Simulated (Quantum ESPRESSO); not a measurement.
## Monolayer T-CdI2: surface electronic structure

Wanted: the bands by layer, the work function or ionisation potential, and valence spectra of monolayer T-CdI2. Spin–orbit coupling is left out of the bands unless a step names it.

Program: Quantum ESPRESSO 7.5. Level of theory: DFT, PBEsol, plane waves, ultrasoft GBRV pseudopotentials, scalar-relativistic. Results are calculated unless marked as measured.

## 1. The structure

The cell holds 3 atoms: 2 I and 1 Cd. Its edges and angles: a = 4.244 Å, b = 4.244 Å, c = 18.419 Å, α = 90.0°, β = 90.0°, γ = 120.0°. It derives from CdI2. How the cell was made: sheets cut from a layered crystal; 1 sheet; biaxial strain (%): 0. Regions: L1, 1 atom (1 I); L2, 1 atom (1 Cd); L3, 1 atom (1 I). Vacuum lies along c.

## 2. Relaxation

The cut or typed positions aren't at rest, and spectra shift with geometry, so the relaxation comes first. A dispersion term is on.

relax.in

```
&control
  calculation = 'relax'
  prefix = 'pes'
  outdir = './tmp'
  pseudo_dir = './pp'
  tprnfor = .true.
  nstep = 45
  forc_conv_thr = 0.00117
/
&system
  ibrav = 0
  nat = 3
  ntyp = 2
  ecutwfc = 40.0
  ecutrho = 200.0
  occupations = 'smearing'
  nbnd = 21
  smearing = 'fd'
  degauss = 0.00147
  vdw_corr = 'dft-d3'
  dftd3_version = 4
/
&electrons
  conv_thr = 1.8e-08
  mixing_beta = 0.3
  electron_maxstep = 120
  mixing_mode = 'local-TF'
/
&ions
/
ATOMIC_SPECIES
I 126.9045 i_pbesol_v1.uspp.F.UPF
Cd 112.4140 cd_pbesol_v1.uspp.F.UPF
CELL_PARAMETERS angstrom
 4.244000000 0.000000000 0.000000000
 -2.122000000 3.675411814 0.000000000
 0.000000000 0.000000000 18.418525600
ATOMIC_POSITIONS crystal
I 0.333333333 0.666666667 0.592801283
Cd 0.000000000 0.000000000 0.500000000
I 0.666666667 0.333333333 0.407198717
K_POINTS automatic
6 6 1 0 0 0
```

Run with:

```
$ OMP_NUM_THREADS=1 mpirun -n 4 pw.x -nk 4 -in relax.in > relax.out
```

Output:

```text
Program PWSCF v.7.5 starts

     This program is part of the open-source Quantum ESPRESSO suite
     for quantum simulation of materials; please cite
         "P. Giannozzi et al., J. Phys.:Condens. Matter 21 395502 (2009);
         "P. Giannozzi et al., J. Phys.:Condens. Matter 29 465901 (2017);
         "P. Giannozzi et al., J. Chem. Phys. 152 154105 (2020);
          URL
     in publications or presentations arising from this work. More details at

     Parallel version (MPI & OpenMP), running on       4 processor cores
     Number of MPI processes:                 4
     Threads/MPI process:                     1

     MPI processes distributed on     1 nodes
     53019 MiB available memory on the printing compute node when the environment starts

     Current dimensions of program PWSCF are:
     Max number of different atomic species (ntypx) = 10
     Max number of k-points (npk) =  40000
     Max angular momentum in pseudopotentials (lmaxx) =  4
     Message from routine setup:
     using ibrav=0 with symmetry is DISCOURAGED, use correct ibrav instead

     K-points division:     npool     =       4
     Subspace diagonalization in iterative solution of the eigenvalue problem:
     a serial algorithm will be used

     G-vector sticks info
     --------------------
     sticks:   dense  smooth     PW     G-vecs:    dense   smooth      PW
     Sum         889     703    211                92509    66063   10521

     Using Slab Decomposition

     bravais-lattice index     =            0
     lattice parameter (alat)  =       8.0200  a.u.
     unit-cell volume          =    1938.7993 (a.u.)^3
     number of atoms/cell      =            3
     number of atomic types    =            2
     number of electrons       =        26.00
     number of Kohn-Sham states=           21
     kinetic-energy cutoff     =      40.0000  Ry
     charge density cutoff     =     200.0000  Ry
     scf convergence threshold =      1.8E-08
     mixing beta               =       0.3000
     number of iterations used =            8  local-TF  mixing
     energy convergence thresh.=      1.0E-04
     force convergence thresh. =      1.2E-03
     Exchange-correlation= SLA  PW   PSX  PSC
                           (   1   4  10   8   0   0   0)
     nstep                     =           45

     celldm(1)=   8.019998  celldm(2)=   0.000000  celldm(3)=   0.000000
     celldm(4)=   0.000000  celldm(5)=   0.000000  celldm(6)=   0.000000

     crystal axes: (cart. coord. in units of alat)
               a(1) = (   1.000000   0.000000   0.000000 )
               a(2) = (  -0.500000   0.866025   0.000000 )
               a(3) = (   0.000000   0.000000   4.339898 )

     reciprocal axes: (cart. coord. in units 2 pi/alat)
               b(1) = (  1.000000  0.577350 -0.000000 )
               b(2) = (  0.000000  1.154701  0.000000 )
               b(3) = (  0.000000 -0.000000  0.230420 )

     PseudoPot. # 1 for I  read from file:
     ./pp/i_pbesol_v1.uspp.F.UPF
     Pseudo is Ultrasoft + core correction, Zval =  7.0
     Generated by new atomic code, or converted to UPF format
     Using radial grid of  893 points,  6 beta functions with:
                l(1) =   0
                l(2) =   0
                l(3) =   1
                l(4) =   1
                l(5) =   2
                l(6) =   2
     Q(r) pseudized with  8 coefficients,  rinner =    1.500   1.500   1.500
                                                       1.500   1.500

     PseudoPot. # 2 for Cd read from file:
     ./pp/cd_pbesol_v1.uspp.F.UPF
     Pseudo is Ultrasoft + core correction, Zval = 12.0
     Generated by new atomic code, or converted to UPF format
     Using radial grid of  889 points,  6 beta functions with:
                l(1) =   0
                l(2) =   0
                l(3) =   1
                l(4) =   1
                l(5) =   2
                l(6) =   2
     Q(r) pseudized with  6 coefficients,  rinner =    1.000   1.000   1.000
                                                       1.000   1.000

     atomic species   valence    mass     pseudopotential
     I                 7.00   126.90450     I ( 1.00)
     Cd               12.00   112.41400     Cd( 1.00)

     12 Sym. Ops., with inversion, found

   Cartesian axes

     site n.     atom                  positions (alat units)
         1        I      tau(   1) = (  -0.0000000   0.5773503   2.5726969  )
         2        Cd     tau(   2) = (   0.0000000   0.0000000   2.1699488  )
         3        I      tau(   3) = (   0.5000000   0.2886751   1.7672008  )

     --------------------------------------------
     DFT-D3 Dispersion Correction (3-body terms):
     --------------------------------------------
       Reference C6 values for interpolation:

         atom   Coordination number   C6
         Cd         0.000           936.38
         Cd         1.954           526.90
         I          0.000           703.93
         I          0.997           717.00

       Values used:

         atom   Coordination number  R0_AB[au]  C6      C8
         I          3.300            3.532    717.00  65856.01
         Cd         5.592            3.271    526.90  49267.81
         I          3.300            3.532    717.00  65856.01

         Molecular C6 ( Ry / a.u.^6 ) =      5848.14

     number of k points=     7  Fermi-Dirac smearing, width (Ry)=  0.0015
                       cart. coord. in units 2pi/alat
        k(    1) = (   0.0000000   0.0000000   0.0000000), wk =   0.0555556
        k(    2) = (   0.0000000   0.1924501   0.0000000), wk =   0.3333333
        k(    3) = (   0.0000000   0.3849002   0.0000000), wk =   0.3333333
        k(    4) = (   0.0000000  -0.5773503   0.0000000), wk =   0.1666667
        k(    5) = (   0.1666667   0.2886751   0.0000000), wk =   0.3333333
        k(    6) = (   0.1666667   0.4811252   0.0000000), wk =   0.6666667
        k(    7) = (   0.3333333   0.5773503   0.0000000), wk =   0.1111111

     Dense  grid:    92509 G-vectors     FFT dimensions: (  40,  40, 160)

     Smooth grid:    66063 G-vectors     FFT dimensions: (  36,  36, 144)

     Estimated max dynamical RAM per process >     143.49 MB

     Estimated total dynamical RAM >     506.19 MB

     Check: negative core charge=   -0.000002

     Initial potential from superposition of free atoms

     starting charge      25.4998, renormalised to      26.0000

     negative rho (up, down):  2.114E-02 0.000E+00
     Starting wfcs are   17 randomized atomic wfcs +    4 random wfcs

     total cpu time spent up to now is        2.9 secs

     per-process dynamical memory:    72.8 Mb

[...]
convergence has been achieved in   7 iterations

[...]
Forces acting on atoms (cartesian axes, Ry/au):

     atom    1 type  1   force =     0.00000000   -0.00000000   -0.00160525
     atom    2 type  2   force =    -0.00000000    0.00000000    0.00000000
     atom    3 type  1   force =    -0.00000000   -0.00000000    0.00160525

     Total force =     0.002270     Total SCF correction =     0.000012
     Energy error            =      4.8E-05 Ry
     Gradient error          =      1.6E-03 Ry/Bohr

     number of scf cycles    =   5
     number of bfgs steps    =   4

     energy             old  =    -244.9073095113 Ry
     energy             new  =    -244.9073578211 Ry

     CASE: energy            _new < energy            _old

     new trust radius        =       0.0153536782 bohr
     new conv_thr            =       0.0000000002 Ry

ATOMIC_POSITIONS (crystal)
I                0.3333333330        0.6666666670        0.5915615559
Cd              -0.0000000000        0.0000000000        0.5000000000
I                0.6666666670        0.3333333330        0.4084384441

     XML data file
     NEW-OLD atomic charge density approx. for the potential

     Check: negative core charge=   -0.000002

[...]
per-process dynamical memory:    78.3 Mb

     Self-consistent Calculation

     iteration #  1     ecut=    40.00 Ry     beta= 0.30
[...]
Threshold (ethr) on eigenvalues was too large:
     Diagonalizing with lowered threshold

     Davidson diagonalization with overlap
     ethr =  1.05E-08,  avg # of iterations =  5.0

[...]
total cpu time spent up to now is       68.9 secs

     total energy              =    -244.90738400 Ry
     estimated scf accuracy    <       0.00000300 Ry

     iteration #  2     ecut=    40.00 Ry     beta= 0.30
     Davidson diagonalization with overlap
     ethr =  1.15E-08,  avg # of iterations =  1.0

     negative rho (up, down):  2.096E-02 0.000E+00

     total cpu time spent up to now is       70.5 secs

     total energy              =    -244.90738330 Ry
     estimated scf accuracy    <       0.00000189 Ry

     iteration #  3     ecut=    40.00 Ry     beta= 0.30
     Davidson diagonalization with overlap
     ethr =  7.27E-09,  avg # of iterations =  1.7

     negative rho (up, down):  2.096E-02 0.000E+00

     total cpu time spent up to now is       72.1 secs

     total energy              =    -244.90738347 Ry
     estimated scf accuracy    <       0.00000007 Ry

     iteration #  4     ecut=    40.00 Ry     beta= 0.30
     Davidson diagonalization with overlap
     ethr =  2.69E-10,  avg # of iterations =  2.0

     negative rho (up, down):  2.096E-02 0.000E+00

     total cpu time spent up to now is       73.7 secs

     total energy              =    -244.90738347 Ry
     estimated scf accuracy    <          7.8E-09 Ry

     iteration #  5     ecut=    40.00 Ry     beta= 0.30
     Davidson diagonalization with overlap
     ethr =  3.00E-11,  avg # of iterations =  2.0

     negative rho (up, down):  2.096E-02 0.000E+00

     total cpu time spent up to now is       75.5 secs

     total energy              =    -244.90738348 Ry
     estimated scf accuracy    <          1.7E-09 Ry

     iteration #  6     ecut=    40.00 Ry     beta= 0.30
     Davidson diagonalization with overlap
     ethr =  6.62E-12,  avg # of iterations =  2.0

     negative rho (up, down):  2.096E-02 0.000E+00

     total cpu time spent up to now is       77.4 secs

     total energy              =    -244.90738348 Ry
     estimated scf accuracy    <          3.7E-10 Ry

     iteration #  7     ecut=    40.00 Ry     beta= 0.30
     Davidson diagonalization with overlap
     ethr =  1.44E-12,  avg # of iterations =  4.1

     negative rho (up, down):  2.095E-02 0.000E+00

     total cpu time spent up to now is       79.0 secs

     total energy              =    -244.90738348 Ry
     estimated scf accuracy    <          2.6E-10 Ry

     iteration #  8     ecut=    40.00 Ry     beta= 0.30
     Davidson diagonalization with overlap
     ethr =  9.99E-13,  avg # of iterations =  2.0

     negative rho (up, down):  2.095E-02 0.000E+00

     total cpu time spent up to now is       80.0 secs

     End of self-consistent calculation

          k = 0.0000 0.0000 0.0000 (  8171 PWs)   bands (ev):

[...]
3.4005   3.6895   3.6895   4.2769   5.4095

          k = 0.0000 0.1925 0.0000 (  8254 PWs)   bands (ev):

[...]
3.5588   3.7545   4.1150   4.7630   5.1326

          k = 0.0000 0.3849 0.0000 (  8286 PWs)   bands (ev):

[...]
4.2563   4.4811   4.4822   4.9025   5.3436

          k = 0.0000-0.5774 0.0000 (  8294 PWs)   bands (ev):

   -13.9546 -13.9154  -9.9594  -9.8879  -9.7726  -9.7186  -9.6099  -6.4277
    -5.4875  -4.0521  -3.9393  -2.9450  -2.7048  -0.0385   2.5293   3.7773
     3.8259   4.4508   5.6796   5.6988   5.9724

          k = 0.1667 0.2887 0.0000 (  8270 PWs)   bands (ev):

   -14.2197 -13.9340  -9.9538  -9.8615  -9.8105  -9.7713  -9.7579  -5.9820
    -4.5008  -4.2682  -3.4170  -3.0858  -2.8520   0.9005   3.2908   3.3093
     3.8926   4.2345   4.6291   4.8926   5.1199

          k = 0.1667 0.4811 0.0000 (  8297 PWs)   bands (ev):

   -13.9750 -13.8981  -9.9175  -9.8540  -9.7748  -9.7375  -9.6707  -6.3042
    -5.2115  -4.4515  -4.0426  -3.1586  -2.8658   0.5138   3.2850   3.7421
     4.2999   4.4215   5.1413   5.7342   5.9943

          k = 0.3333 0.5774 0.0000 (  8268 PWs)   bands (ev):

   -13.8881 -13.8881  -9.8261  -9.8261  -9.7556  -9.7402  -9.7402  -6.3172
    -4.9196  -4.9196  -4.5937  -3.0870  -3.0870   0.6748   3.6731   3.6731
     5.1511   5.3376   5.7222   5.8537   5.8537

     the Fermi energy is    -1.6645 ev

!    total energy              =    -244.90738348 Ry
     estimated scf accuracy    <          9.7E-11 Ry
     smearing contrib. (-TS)   =       0.00000000 Ry
     internal energy E=F+TS    =    -244.90738348 Ry

     The total energy is F=E-TS. E is the sum of the following terms:
     one-electron contribution =    -523.88796016 Ry
     hartree contribution      =     272.31765774 Ry
     xc contribution           =    -134.81744719 Ry
     ewald contribution        =     141.52588115 Ry
     DFT-D3 Dispersion         =      -0.04551502 Ry

     convergence has been achieved in   8 iterations

     negative rho (up, down):  2.095E-02 0.000E+00

     Forces acting on atoms (cartesian axes, Ry/au):

     atom    1 type  1   force =     0.00000000    0.00000000    0.00002428
     atom    2 type  2   force =     0.00000000   -0.00000000    0.00000000
     atom    3 type  1   force =     0.00000000    0.00000000   -0.00002428

     Total force =     0.000034     Total SCF correction =     0.000012
     SCF correction compared to forces is large: reduce conv_thr to get better values
     Energy error            =      2.6E-05 Ry
     Gradient error          =      2.4E-05 Ry/Bohr

     bfgs converged in   6 scf cycles and   5 bfgs steps
     (criteria: energy <  1.0E-04 Ry, force <  1.2E-03 Ry/Bohr)

     End of BFGS Geometry Optimization

     Final energy             =    -244.9073834796 Ry

     File ./tmp/pes.bfgs deleted, as requested
Begin final coordinates

ATOMIC_POSITIONS (crystal)
I                0.3333333330        0.6666666670        0.5915615559
Cd              -0.0000000000        0.0000000000        0.5000000000
I                0.6666666670        0.3333333330        0.4084384441
End final coordinates

     XML data file, charge density, pseudopotentials, collected wavefunctions

     Called by init_run:

     Called by electrons:

     Called by c_bands:

     Called by *egterg:

     Called by h_psi:
                                        0.00s GPU  (     367 calls)

     General routines

     Parallel routines

=------------------------------------------------------------------------------=
   JOB DONE.
=------------------------------------------------------------------------------=
```

Elapsed: 81 s, on 4 MPI ranks of Intel Xeon at 2.70GHz, shared host.

Relaxation path:

| step | energy less that of the first step (eV) | largest force (eV/Å) |
| --- | --- | --- |
| 1 | 0.0000 | 0.1148 |
| 2 | -0.0005 | 0.1036 |
| 3 | -0.0010 | 0.0906 |
| 4 | -0.0017 | 0.0710 |
| 5 | -0.0023 | 0.0413 |
| 6 | -0.0027 | 0.0006 |

The atoms that moved most (Å):

| atom | dx | dy | dz | length |
| --- | --- | --- | --- | --- |
| I3 | 0.000 | 0.000 | 0.023 | 0.023 |
| I1 | 0.000 | 0.000 | -0.023 | 0.023 |

The relaxed structure:

```xyz
3
Lattice="4.2440 0.0000 0.0000 -2.1220 3.6754 0.0000 0.0000 0.0000 18.4185" Properties=species:S:1:pos:R:3
I     0.0000    2.4503   10.8957
Cd    0.0000    0.0000    9.2093
I     2.1220    1.2251    7.5228
```

Numbers from this step:

```
free energy       : -3332.1347 eV
Fermi energy      : -1.665 eV
gap on the k-mesh : 2.482 eV
```

The relaxation ends 0.9 meV an atom lower, with a largest force of 6.2e-4 eV/Å.

(Continued in part 2 of 4.)

[Logs are printed without paths, hosts, clocks, repeated set-up lines and the standing remarks that a program may print on its own settings, such as how far it seeks lower states.]

[Hosts, paths, dates, database ids (printed as entryN), source tags and the programs' standing remarks are cut or masked in the printed files.]

[Maps of the electrostatic potential energy from the unnamed code leave out the sawtooth potential of an applied field or a dipole correction, so their vacuum need not be flat; work functions include it.]
